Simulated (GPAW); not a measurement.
# I K edge of AgI (Fm-3m): cell size and cost

How large a supercell does the I K edge of AgI (Fm-3m) need, and what does it cost? The absorber has 6 Ag at 3.03 Å (octahedral, site symmetry m-3m).

The runs were made apart and are set side by side; the one with the holes farthest apart serves as the reference. All curves get a further Gaussian of 1.5 eV full width, so that line shapes and meshes matter less.

**1. Cost and result by level**

| run | hole distance (Å) | k mesh | core time | raw zero (eV) | zero less the added terms (eV) | r.m.s. from the reference after the best shift (%) |
| --- | --- | --- | --- | --- | --- | --- |
| GPAW LDA, 8 atoms | 6.1 | 3×3×3 | 74 s | 33234.0 | - | 1 |
| GPAW LDA, 12 atoms | 7.4 | 2×2×2 | 9.4 min | 33234.1 | - | - |

Times are from shared hosts.

```tsv
E (eV)	GPAW LDA, 8 atoms	GPAW LDA, 12 atoms
-2.00	0.29	0.30
-1.25	0.37	0.37
-0.50	0.44	0.45
0.25	0.53	0.54
1.00	0.62	0.63
1.75	0.71	0.72
2.50	0.79	0.80
3.25	0.87	0.88
4.00	0.95	0.95
4.75	1.00	1.00
5.50	1.05	1.05
6.25	1.08	1.07
7.00	1.09	1.09
7.75	1.09	1.09
8.50	1.09	1.08
9.25	1.07	1.06
10.00	1.05	1.04
10.75	1.03	1.03
11.50	1.02	1.01
12.25	1.01	1.00
13.00	1.00	1.00
13.75	1.00	1.00
14.50	1.01	1.02
15.25	1.03	1.03
16.00	1.05	1.06
16.75	1.08	1.09
17.50	1.11	1.12
18.25	1.15	1.15
19.00	1.18	1.18
19.75	1.21	1.21
20.50	1.24	1.24
21.25	1.27	1.27
22.00	1.29	1.29
22.75	1.31	1.30
23.50	1.31	1.31
24.25	1.32	1.32
25.00	1.31	1.31
25.75	1.31	1.30
26.50	1.29	1.29
27.25	1.28	1.27
28.00	1.26	1.25
28.75	1.24	1.23
29.50	1.22	1.20
30.25	1.19	1.18
31.00	1.17	1.15
31.75	1.14	1.13
```

**2. Reading**

The smallest cell differs from the reference by 1 % r.m.s. after a shift of 0.0 eV at 0.13 of its cost, so it already gives the shape. Its highest intensity below 24 eV lies at 23.8 eV against 23.8 eV. Whether the reference itself is converged wasn't tested.

The script folds with a Gaussian, whereas the core hole's own line is a Lorentzian, so the onset is too steep and the first peak too high. Lifetime broadening is put in by hand, and intensities beyond about 20 eV depend on it. Some cells keep the holes under 6.5 Å apart, so shapes are probably not fully converged. The structures are entries of the Crystallography Open Database, used as given.

Wall times in the study that this comes from, which may hold more runs than are used here (GPAW, LDA, AgI, cutoff 430 eV), on shared hosts:

| run | atoms | k-mesh | spectrum's k-mesh | empty bands | core hole | hardware | runs | wall time |
| --- | --- | --- | --- | --- | --- | --- | --- | --- |
| SCF | 2 | 7×7×7 | – | – | – | 4 MPI ranks of Arm Neoverse V2 | 1 | 4.5 s |
| SCF | 12 | 2×2×2 | – | – | – | 4 MPI ranks of Arm Neoverse V2 | 2 | 22 s each |
| core-level spectrum | 12 | 2×2×2 | 2×2×2 | 202 | FCH | 4 MPI ranks of Arm Neoverse V2 | 1 | 2.3 min |
| SCF | 2 | 7×7×7 | – | – | – | 4 MPI ranks of Intel Xeon Platinum 8375C at 2.90GHz (Ice Lake) | 1 | 5.1 s |
| SCF | 8 | 3×3×3 | – | – | – | 4 MPI ranks of Intel Xeon Platinum 8375C at 2.90GHz (Ice Lake) | 1 | 8.1 s |
| core-level spectrum | 8 | 3×3×3 | 3×3×3 | 136 | FCH | 4 MPI ranks of Intel Xeon Platinum 8375C at 2.90GHz (Ice Lake) | 1 | 19 s |

[Logs are printed without paths, hosts, clocks, repeated set-up lines and the standing remarks that a program may print on its own settings, such as how far it seeks lower states.]

[Hosts, paths, dates, database ids (printed as entryN), source tags and the programs' standing remarks are cut or masked in the printed files.]
